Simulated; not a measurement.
# Tl_Zn in ZnS (F-43m), charge −1

One charge state (−1) of a substitutional impurity in ZnS (F-43m), run in a cell of 54 host atoms with 1 Zn taken out and 1 Tl put in.

Method: plane-wave PAW DFT, r2SCAN; relaxation and single points of a defect supercell at fixed charge in a uniform background.

## (1) Set-up

The cell holds 54 atoms: 26 Zn, 27 S and 1 Tl. Its edges and angles: a = 11.435 Å, b = 11.435 Å, c = 11.435 Å, α = 60.0°, β = 60.0°, γ = 60.0°. It derives from ZnS (space group F-43m). Nearest the centre at fractional (0.667, 0.333, 0.667): Tl47 at 0.00 Å, S22 at 2.33 Å, S40 at 2.33 Å, S24 at 2.33 Å, S28 at 2.33 Å, Zn43 at 3.81 Å, Zn35 at 3.81 Å, Zn11 at 3.81 Å. The cell carries charge −1.

Known beforehand: the electronic dielectric constant, 6.09, and the static one, 9.21, computed on the host (DFPT, PBEsol, on the r2SCAN cell), and a cell off the functional's own equilibrium shifts the ionic part.

The cell's shortest repeat is 11.4 Å.

## (2) Relaxing the atoms, r2SCAN

Random displacements of about 0.05 Å break the site symmetry at the start, so that the relaxation can reach a distorted minimum if there is one. Forces are taken at one point at (¼, ¼, ¼). The cell holds 1 electron more than the neutral one, with a uniform background that keeps it neutral on the whole.

The input, qm1.relax/input.yaml:

```yaml
crystal:
  lattice:
    - [0.0, 8.08548368, 8.08548368]
    - [8.08548368, 0.0, 8.08548368]
    - [8.08548368, 8.08548368, 0.0]
  atoms:
    - { symbol: Zn, position: [0.0, 0.0, 0.0] }
    - { symbol: S, position: [0.25, 0.25, 0.25] }
    - { symbol: Zn, position: [0.0, 0.0, 0.33333333] }
    - { symbol: S, position: [0.25, 0.25, 0.58333333] }
    - { symbol: Zn, position: [0.0, 0.0, 0.66666667] }
    - { symbol: S, position: [0.25, 0.25, 0.91666667] }
    - { symbol: Zn, position: [0.0, 0.33333333, 0.0] }
    - { symbol: S, position: [0.25, 0.58333333, 0.25] }
    - { symbol: Zn, position: [0.0, 0.33333333, 0.33333333] }
    - { symbol: S, position: [0.25, 0.58333333, 0.58333333] }
    - { symbol: Zn, position: [0.0, 0.33333333, 0.66666667] }
    - { symbol: S, position: [0.25, 0.58333333, 0.91666667] }
    - { symbol: Zn, position: [0.0, 0.66666667, 0.0] }
    - { symbol: S, position: [0.25, 0.91666667, 0.25] }
    - { symbol: Zn, position: [0.0, 0.66666667, 0.33333333] }
    - { symbol: S, position: [0.25, 0.91666667, 0.58333333] }
    - { symbol: Zn, position: [0.0, 0.66666667, 0.66666667] }
    - { symbol: S, position: [0.25, 0.91666667, 0.91666667] }
    - { symbol: Zn, position: [0.33333333, 0.0, 0.0] }
    - { symbol: S, position: [0.58333333, 0.25, 0.25] }
    - { symbol: Zn, position: [0.33333333, 0.0, 0.33333333] }
    - { symbol: S, position: [0.58333333, 0.25, 0.58333333] }
    - { symbol: Zn, position: [0.33333333, 0.0, 0.66666667] }
    - { symbol: S, position: [0.58333333, 0.25, 0.91666667] }
    - { symbol: Zn, position: [0.33333333, 0.33333333, 0.0] }
    - { symbol: S, position: [0.58333333, 0.58333333, 0.25] }
    - { symbol: Zn, position: [0.33333333, 0.33333333, 0.33333333] }
    - { symbol: S, position: [0.58333333, 0.58333333, 0.58333333] }
    - { symbol: Zn, position: [0.33333333, 0.33333333, 0.66666667] }
    - { symbol: S, position: [0.58333333, 0.58333333, 0.91666667] }
    - { symbol: Zn, position: [0.33333333, 0.66666667, 0.0] }
    - { symbol: S, position: [0.58333333, 0.91666667, 0.25] }
    - { symbol: Zn, position: [0.33333333, 0.66666667, 0.33333333] }
    - { symbol: S, position: [0.58333333, 0.91666667, 0.58333333] }
    - { symbol: Zn, position: [0.33333333, 0.66666667, 0.66666667] }
    - { symbol: S, position: [0.58333333, 0.91666667, 0.91666667] }
    - { symbol: Zn, position: [0.66666667, 0.0, 0.0] }
    - { symbol: S, position: [0.91666667, 0.25, 0.25] }
    - { symbol: Zn, position: [0.66666667, 0.0, 0.33333333] }
    - { symbol: S, position: [0.91666667, 0.25, 0.58333333] }
    - { symbol: Zn, position: [0.66666667, 0.0, 0.66666667] }
    - { symbol: S, position: [0.91666667, 0.25, 0.91666667] }
    - { symbol: Zn, position: [0.66666667, 0.33333333, 0.0] }
    - { symbol: S, position: [0.91666667, 0.58333333, 0.25] }
    - { symbol: Zn, position: [0.66666667, 0.33333333, 0.33333333] }
    - { symbol: S, position: [0.91666667, 0.58333333, 0.58333333] }
    - { symbol: Tl, position: [0.66666667, 0.33333333, 0.66666667] }
    - { symbol: S, position: [0.91666667, 0.58333333, 0.91666667] }
    - { symbol: Zn, position: [0.66666667, 0.66666667, 0.0] }
    - { symbol: S, position: [0.91666667, 0.91666667, 0.25] }
    - { symbol: Zn, position: [0.66666667, 0.66666667, 0.33333333] }
    - { symbol: S, position: [0.91666667, 0.91666667, 0.58333333] }
    - { symbol: Zn, position: [0.66666667, 0.66666667, 0.66666667] }
    - { symbol: S, position: [0.91666667, 0.91666667, 0.91666667] }
  host:
    repeats: [3, 3, 3]
    atoms:
      - { symbol: Zn, position: [0.0, 0.0, 0.0] }
      - { symbol: S, position: [0.75, 0.75, 0.75] }
total_charge: -1
basis:
  ecutwfc: 500
  xc_grid: 2
hamiltonian:
  xc: r2scan
  pseudopotentials: { kind: paw, paw: { folder: soft_1 } }
kpoints:
  mp_grid: { grid: [1, 1, 1], shift: [0.25, 0.25, 0.25] }
scf:
  occupations: { method: fixed }
  max_iter: 60
output:
  forces: true
  charged_corrections:
    epsilon: 6.09
    static_epsilon: 9.21
    defect_position: [0.666667, 0.333333, 0.666667]
relax:
  f_tol: 0.02
  max_steps: 80
  random_displacement: { amplitude: 0.05, seed: 2328 }
checkpoint:
  write: "../qm1.relax.run"
  compress: false
  write_wavefunctions: true
  write_every: 100000
```

Launch:

```console
$ dft run input.yaml --threads 4 --pin off --max-ram 15073MiB --backend cpu --events-out ev --progress --plain --runs-dir out
```

Numbers of over 12 decimals in the logs are rounded to 6 here.

What it wrote:

```text
[... repeated set-up lines and file paths are left out, and long positions are rounded to six places ...]
Engine: dft, aarch64-unknown-linux-gnu
Pseudopotentials: kind: paw
Pseudopotential: Zn, paw, valence charge 12, recommended cutoff 500 eV (meta_gga), soft_1/Zn.paw
Pseudopotential: S, paw, valence charge 6, recommended cutoff 500 eV (meta_gga), soft_1/S.paw
Pseudopotential: Tl, paw, valence charge 13, recommended cutoff 500 eV (meta_gga), soft_1/Tl.paw
Functional definition: r2SCAN
  parameter k0 = 0.174
  parameter k1 = 0.065
  parameter a1 = 4.9479
  exchange = r2scan_x(k0 = k0, k1 = k1, a1 = a1)
  correlation = r2scan_c
Crystal: 54 atoms, lattice volume = 1057.178 Å³
Basis set: ecut = 500 eV, 26813 PW (Γ), exchange–correlation on 180×180×180 points (8 copies of the dense FFT grid, shifted against one another)
Bands: 298, of which v1, the nominal top of the filled ones, is band 244 counted from 1 (243 counted from 0)
Symmetry: 1 space group operations
k-points: 1
Non-local potential: Zn, projectors of the file, l = 0: 2, l = 1: 2, l = 2: 3, l = 3: 1
Non-local potential: S, projectors of the file, l = 0: 2, l = 1: 2, l = 2: 1
Non-local potential: Tl, projectors of the file, l = 0: 2, l = 1: 2, l = 2: 2, l = 3: 1
PAW form: soft (Blöchl's): semilocal exchange-correlation on the pseudo side does not see the compensation charge
PAW frozen core: Zn, regenerated for the run's functional (the file was generated under x = pbe(κ = 0.804, μ = 0.219515), c = pbe(β = 0.066725))
PAW frozen core: S, regenerated for the run's functional (the file was generated under x = pbe(κ = 0.804, μ = 0.219515), c = pbe(β = 0.066725))
PAW frozen core: Tl, regenerated for the run's functional (the file was generated under x = pbe(κ = 0.804, μ = 0.219515), c = pbe(β = 0.066725))
PAW one-centre angular grid: Zn, 590 points (default); XC on 160 Gauss nodes
PAW one-centre angular grid: S, 302 points (default); XC on 160 Gauss nodes
PAW one-centre angular grid: Tl, 590 points (default); XC on 160 Gauss nodes
Initial density: superposition of atomic densities (chi_scale 0.1, normalization cell, long waves kept (reshape's long-wave potential 0.05 eV rms))
Initial wavefunctions: pseudopotential atomic-orbital guess
Functional: x = r2scan, c = r2scan; τ floored in thin density (d = 2e-4 eV/Å³)
iter 1 solved again at ethr=2.66e-3 eV; its pass at ethr=3.10e-3 eV (dr2=1.30e1 eV) is discarded
SCF iter   1: F=—  HF=-122421.622642 eV  |F-HF|=—  |Δ(HF+E_count)|=         —  Δρ=4.46e-2  dr2=1.31e1  dr2_τ=4.85e-1  ethr=2.66e-3  ⟨swp⟩=1.0  Hψ=1421  notcnv=0  defer=48
preconditioner: auto → Resta (q_TF=auto, 2.398 Å⁻¹)  ε∞=5.5  [insulator: Δε(μ)=0.700 eV  Ē_g=11.852 eV  n_scr=258 (ndim 8)  ℏωp=25.2 eV  f_vac=0.000  ε∞_Penn≈5.5]
SCF iter   2: F=—  HF=-122421.039776 eV  |F-HF|=—  |Δ(HF+E_count)|=   5.83e-1  Δρ=1.83e-2  dr2=2.89e0  dr2_τ=3.36e-2  ethr=2.66e-3  ⟨swp⟩=2.0  Hψ=467  notcnv=0  defer=50
SCF iter   3: F=—  HF=-122421.350828 eV  |F-HF|=—  |Δ(HF+E_count)|=   3.11e-1  Δρ=1.22e-2  dr2=9.30e-1  dr2_τ=1.20e-2  ethr=5.92e-4  ⟨swp⟩=2.0  Hψ=466  notcnv=0  defer=51
SCF iter   4: F=—  HF=-122421.201269 eV  |F-HF|=—  |Δ(HF+E_count)|=   1.50e-1  Δρ=2.89e-3  dr2=6.20e-2  dr2_τ=1.22e-3  ethr=1.91e-4  ⟨swp⟩=2.0  Hψ=544  notcnv=0  defer=51
SCF iter   5: F=—  HF=-122421.217265 eV  |F-HF|=—  |Δ(HF+E_count)|=   1.60e-2  Δρ=7.54e-4  dr2=7.68e-3  dr2_τ=2.51e-4  ethr=1.27e-5  ⟨swp⟩=3.0  Hψ=470  notcnv=0  defer=52
SCF iter   6: F=—  HF=-122421.218872 eV  |F-HF|=—  |Δ(HF+E_count)|=   1.61e-3  Δρ=2.55e-4  dr2=5.62e-4  dr2_τ=2.43e-5  ethr=1.57e-6  ⟨swp⟩=2.0  Hψ=544  notcnv=0  defer=52
SCF iter   7: F=—  HF=-122421.219017 eV  |F-HF|=—  |Δ(HF+E_count)|=   1.45e-4  Δρ=1.72e-4  dr2=2.02e-4  dr2_τ=1.89e-6  ethr=1.15e-7  ⟨swp⟩=2.0  Hψ=467  notcnv=0  defer=52
SCF iter   8: F=—  HF=-122421.218994 eV  |F-HF|=—  |Δ(HF+E_count)|=   2.24e-5  Δρ=9.81e-5  dr2=6.36e-5  dr2_τ=1.26e-6  ethr=4.13e-8  ⟨swp⟩=2.0  Hψ=462  notcnv=0  defer=52
SCF iter   9: F=-122421.218967 eV  HF=-122421.218972 eV  |F-HF|=5.27e-6  |Δ(HF+E_count)|=   2.23e-5  Δρ=3.18e-5  dr2=5.95e-6  dr2_τ=3.40e-8  ethr=2.05e-9  ⟨swp⟩=3.0  Hψ=1252  notcnv=0
SCF 1 converged in 9 iterations: F = -122421.218967 eV  dr2 = 5.95e-6
  greatest PAW one-centre occupation: 0.983 electrons in one spin orbital (limit 2), on the Zn atom at site 6 (counted from 0), in its partial waves of l = 2
relax step   1: F+E_penalty+E_count = -122421.21896695 eV  Δ(F+E_penalty+E_count) = +0.000e0 eV  max|allowed force component| = 2.826e0 eV/Å  Δτ_max = 0.0000 Å  (9 SCF iters, dr2 threshold 1.00e-5 eV, accepted)
[... the SCF cycles and remarks between the steps are left out from here to the last step ...]
relax step   2: F+E_penalty+E_count = -122423.51987360 eV  Δ(F+E_penalty+E_count) = -2.301e0 eV  max|allowed force component| = 1.398e0 eV/Å  Δτ_max = 0.1950 Å  (7 SCF iters, dr2 threshold 1.00e-4 eV, accepted)
relax step   3: F+E_penalty+E_count = -122424.72774908 eV  Δ(F+E_penalty+E_count) = -1.208e0 eV  max|allowed force component| = 4.130e-1 eV/Å  Δτ_max = 0.1973 Å  (6 SCF iters, dr2 threshold 1.00e-4 eV, accepted)
relax step   4: F+E_penalty+E_count = -122424.82643651 eV  Δ(F+E_penalty+E_count) = -9.869e-2 eV  max|allowed force component| = 1.591e-1 eV/Å  Δτ_max = 0.1091 Å  (6 SCF iters, dr2 threshold 1.49e-5 eV, accepted)
relax step   5: F+E_penalty+E_count = -122424.84335027 eV  Δ(F+E_penalty+E_count) = -1.691e-2 eV  max|allowed force component| = 4.395e-2 eV/Å  Δτ_max = 0.0301 Å  (6 SCF iters, dr2 threshold 2.21e-6 eV, accepted)
relax step   6: F+E_penalty+E_count = -122424.84500448 eV  Δ(F+E_penalty+E_count) = -1.654e-3 eV  max|allowed force component| = 4.273e-2 eV/Å  Δτ_max = 0.0182 Å  (7 SCF iters, accepted)
relax step   7: F+E_penalty+E_count = -122424.85031929 eV  Δ(F+E_penalty+E_count) = -5.315e-3 eV  max|allowed force component| = 4.477e-2 eV/Å  Δτ_max = 0.0559 Å  (8 SCF iters, accepted)
relax step   8: F+E_penalty+E_count = -122424.87558335 eV  Δ(F+E_penalty+E_count) = -2.526e-2 eV  max|allowed force component| = 1.163e-1 eV/Å  Δτ_max = 0.1958 Å  (7 SCF iters, dr2 threshold 1.89e-6 eV, accepted)
relax step   9: F+E_penalty+E_count = -122424.90813910 eV  Δ(F+E_penalty+E_count) = -3.256e-2 eV  max|allowed force component| = 1.742e-1 eV/Å  Δτ_max = 0.1961 Å  (7 SCF iters, dr2 threshold 1.35e-5 eV, accepted)
relax step  10: F+E_penalty+E_count = -122424.94026607 eV  Δ(F+E_penalty+E_count) = -3.213e-2 eV  max|allowed force component| = 1.147e-1 eV/Å  Δτ_max = 0.1919 Å  (6 SCF iters, dr2 threshold 3.04e-5 eV, accepted)
relax step  11: F+E_penalty+E_count = -122424.95857330 eV  Δ(F+E_penalty+E_count) = -1.831e-2 eV  max|allowed force component| = 1.096e-1 eV/Å  Δτ_max = 0.2000 Å  (7 SCF iters, dr2 threshold 5.70e-6 eV, accepted)
relax step  12: F+E_penalty+E_count = -122424.96295257 eV  Δ(F+E_penalty+E_count) = -4.379e-3 eV  max|allowed force component| = 4.837e-2 eV/Å  Δτ_max = 0.0276 Å  (6 SCF iters, dr2 threshold 5.20e-6 eV, accepted)
relax step  13: F+E_penalty+E_count = -122424.96464708 eV  Δ(F+E_penalty+E_count) = -1.695e-3 eV  max|allowed force component| = 4.784e-3 eV/Å  Δτ_max = 0.0130 Å  (6 SCF iters, dr2 threshold 4.56e-7 eV, accepted)
iter 1 solved again at ethr=3.54e-11 eV; its pass at ethr=3.10e-3 eV (dr2=1.73e-7 eV) is discarded
SCF iter   1: F=—  HF=-122424.964647 eV  |F-HF|=—  |Δ(HF+E_count)|=         —  Δρ=3.54e-6  dr2=1.73e-7  dr2_τ=4.75e-9  ethr=3.54e-11  ⟨swp⟩=1.0  Hψ=757  notcnv=0  defer=45
SCF iter   2: F=-122424.964647 eV  HF=-122424.964647 eV  |F-HF|=6.93e-9  |Δ(HF+E_count)|=   2.39e-8  Δρ=2.06e-6  dr2=7.88e-8  dr2_τ=8.01e-10  ethr=2.05e-11  ⟨swp⟩=2.0  Hψ=1019  notcnv=0
SCF 14 converged in 2 iterations: F = -122424.964647 eV  dr2 = 7.88e-8
relax step  14: F+E_penalty+E_count = -122424.96464710 eV  Δ(F+E_penalty+E_count) = -2.771e-8 eV  max|allowed force component| = 4.778e-3 eV/Å  Δτ_max = 0.0000 Å  (2 SCF iters, accepted)
NSCF: frozen V_eff on 1 k-points
the band table was solved once a step of the walk had ended and its energy, with any forces and stress, was formed, with the checks that follow a solve (1300 applications of the Hamiltonian). They found nothing against the state; [...]
iter 1 solved again at ethr=1.61e-11 eV; its pass at ethr=3.10e-3 eV (dr2=7.87e-8 eV) is discarded
SCF iter   1: F=—  HF=-122424.964647 eV  |F-HF|=—  |Δ(HF+E_count)|=         —  Δρ=2.06e-6  dr2=7.87e-8  dr2_τ=8.03e-10  ethr=1.61e-11  ⟨swp⟩=1.0  Hψ=828  notcnv=0
SCF iter   2: F=-122424.964647 eV  HF=-122424.964647 eV  |F-HF|=3.45e-9  |Δ(HF+E_count)|=   1.16e-8  Δρ=1.44e-6  dr2=4.09e-8  dr2_τ=3.62e-10  ethr=1.61e-11  ⟨swp⟩=3.0  Hψ=781  notcnv=0
SCF 15 converged in 2 iterations: F = -122424.964647 eV  dr2 = 4.09e-8
NSCF: frozen V_eff on 1 k-points
the band table was solved once a step of the walk had ended and its energy, with any forces and stress, was formed, with the checks that follow a solve (906 applications of the Hamiltonian). They found nothing against the state; [...]
SCF converged after 2 iterations
Free energy (F): -122424.964647 eV
Harris-Foulkes:  -122424.964647 eV  (|F-HF|=3.45e-9)
Internal energy: -122424.964647 eV  (E = F + TS)
E sigma→0 (E₀):  -122424.964647 eV
Fermi energy:    7.130582 eV
--- Per-component energies (eV) ---
  E_band       = 10.875159
  E_kinetic    = 6956.123706
  E_local      = -60079.323767  (includes V_loc(G=0)·N_el)
  E_nonlocal   = 22737.879617
  E_hartree    = 22986.622494
  E_xc         = -4279.009032
  E_vxc        = -3901.086926  (∫ρ·V_xc dr)
  E_paw        = -76698.828620  (= ΣΔE_a)
  E_vpaw       = -11867.993692  (= ΣTr[D̂ρ^β])
  E_aug_tail   = 0.001836  (compensation charges beyond the density's cutoff)
  E_vtau       = 192.029676  (kinetic-family band-sum trace: ∫τ·v_τ [+ j·A + Jᵃ·Aᵃ] dr)
  E_ewald      = -34041.758695
  E_core_change = -6.672186  (= ΣΔE_core)
  E_smearing   = -0.000000  (= −TS)
  E_closure    = -0.000000  (closes the sum)
  E_deformation_potential = -12.126399  (in the stress; not in F)
  Σ components = -122424.964647   (vs F -122424.964647, Δ=0.00e0)
--- Forces (eV/Å), atoms counted from 1 ---
  atom   1  Zn    -0.00282792    -0.00115157    -0.00094635
  atom   2  S      0.00360915    -0.00240662     0.00189126
  [... 8 atoms left out ...]
  atom  11  Zn    -0.00184160     0.00014286     0.00110609
  [... 10 atoms left out ...]
  atom  22  S     -0.00227406    -0.00290102    -0.00112681
  [... 1 atom left out ...]
  atom  24  S      0.00220853    -0.00019125     0.00393652
  atom  25  Zn    -0.00046575     0.00121245    -0.00107472
  [... 2 atoms left out ...]
  atom  28  S      0.00118742     0.00005847     0.00036425
  [... 6 atoms left out ...]
  atom  35  Zn    -0.00071595    -0.00116166    -0.00087578
  [... 4 atoms left out ...]
  atom  40  S     -0.00072331     0.00010350     0.00038479
  [... 2 atoms left out ...]
  atom  43  Zn    -0.00148106    -0.00123617    -0.00043926
  [... 3 atoms left out ...]
  atom  47  Tl    -0.00189432    -0.00044308    -0.00045488
  [... 5 atoms left out ...]
  atom  53  Zn    -0.00070038    -0.00057105     0.00116201
  [... 1 atom left out ...]
  max |Σ_I F_I| component: 7.58e-4 eV/Å
--- Charged-cell corrections in eV (Makov–Payne, q = -1.000 e, ε = 9.210) ---
  F (periodic)     = -122424.964647  (uncorrected; the corrections below are reported, never added to it)
  E_corr1          = +0.221642  (monopole, q²α_M/2εL)
  F Makov-Payne    = -122424.743005  (F + E_corr1; no measured alignment; for a localised charge, not one spread in a band: unchecked)
  no potential alignment in this run, which stands beside a crystal: run the host's input off dft write-host-input, and read the two finished runs by dft place-levels (neither reads a slab, a wire or a sheet, whose cell leaves a vacuum)
--- Band table (eV) ---
  k-point 0: bands = ["-7.9462", "-7.5612", "-7.3638", "-7.3636", [... 290 left out ...] "12.9461", "12.9468", "13.0500", "13.0501"]
--- Relaxed structure (14 steps of the walk, 14 accepted, 0 SCFs on fresh bases) ---
  F+E_penalty+E_count = -122424.96464710 eV   max|allowed force component| = 4.778e-3 eV/Å
  atoms:
    - { symbol: Zn, position: [-0.001890, -0.001830, -0.002168] }
    - { symbol: S, position: [0.250038, 0.250429, 0.249820] }
    [... 8 atoms left out ...]
    - { symbol: Zn, position: [0.010958, 0.328440, 0.661378] }
    [... 10 atoms left out ...]
    - { symbol: S, position: [0.591659, 0.258410, 0.591366] }
    [... 1 atom left out ...]
    - { symbol: S, position: [0.559731, 0.226481, 0.973336] }
    - { symbol: Zn, position: [0.324279, 0.331659, 0.003665] }
    [... 2 atoms left out ...]
    - { symbol: S, position: [0.559917, 0.640043, 0.559528] }
    [... 6 atoms left out ...]
    - { symbol: Zn, position: [0.324373, 0.670808, 0.664425] }
    [... 4 atoms left out ...]
    - { symbol: S, position: [0.973133, 0.226754, 0.559618] }
    [... 2 atoms left out ...]
    - { symbol: Zn, position: [0.661615, 0.328427, 0.010732] }
    [... 3 atoms left out ...]
    - { symbol: Tl, position: [0.698134, 0.365063, 0.698289] }
    [... 5 atoms left out ...]
    - { symbol: Zn, position: [0.661598, 0.677812, 0.661346] }
    [... 1 atom left out ...]
```

Run time: 6.4 min. Hardware: 4 threads of Arm Neoverse V1, shared host; peak memory 2.9 GiB.

Relaxation path:

| step | energy less that of the first step (eV) | largest force component (eV/Å) |
| --- | --- | --- |
| 1 | 0.0000 | 2.8257 |
| 2 | -2.3009 | 1.3982 |
| 3 | -3.5088 | 0.4130 |
| 4 | -3.6075 | 0.1591 |
| 5 | -3.6244 | 0.0440 |
| 6 | -3.6260 | 0.0427 |
| 7 | -3.6314 | 0.0448 |
| 8 | -3.6566 | 0.1163 |
| 9 | -3.6892 | 0.1742 |
| 10 | -3.7213 | 0.1147 |
| 11 | -3.7396 | 0.1096 |
| 12 | -3.7440 | 0.0484 |
| 13 | -3.7457 | 0.0048 |
| 14 | -3.7457 | 0.0048 |

The atoms that moved most (Å, from the sites as typed, ahead of the random displacement, the mean shift of all atoms taken out):

| atom | dx | dy | dz | length |
| --- | --- | --- | --- | --- |
| Tl47 | 0.510 | 0.509 | 0.506 | 0.881 |
| S24 | 0.266 | 0.266 | -0.386 | 0.539 |
| S28 | 0.264 | -0.383 | 0.264 | 0.535 |
| S40 | -0.382 | 0.264 | 0.264 | 0.534 |
| S22 | 0.131 | 0.131 | 0.131 | 0.226 |
| Zn29 | -0.039 | 0.087 | 0.087 | 0.129 |
| Zn45 | 0.087 | 0.087 | -0.039 | 0.129 |
| Zn41 | 0.087 | -0.038 | 0.087 | 0.129 |

The largest force component ends at 0.0048 eV/Å, within the tolerance of 0.02 eV/Å. The energy fell by 3.75 eV, counted from the randomly displaced start.

Neighbours of Tl47 at the end:

| atom | distance (Å) |
| --- | --- |
| S28 | 2.730 |
| S40 | 2.730 |
| S24 | 2.730 |
| S22 | 2.988 |
| Zn43 | 3.209 |
| Zn53 | 3.211 |
| Zn11 | 3.212 |
| S30 | 3.672 |
| S42 | 3.673 |
| S46 | 3.675 |

(Part 1 of 2 ends here.)

[Logs are printed without paths, hosts, clocks, repeated set-up lines and the standing remarks that a program may print on its own settings, such as how far it seeks lower states.]

[Hosts, paths, dates, database ids (printed as entryN), source tags and the programs' standing remarks are cut or masked in the printed files.]

[A defect's name tells the site on which it was built; relaxed atoms can leave that site.]

[For some hosts the program warned that the k-mesh of the response run may be too coarse for force constants and the static dielectric constant; such warnings are not shown here.]
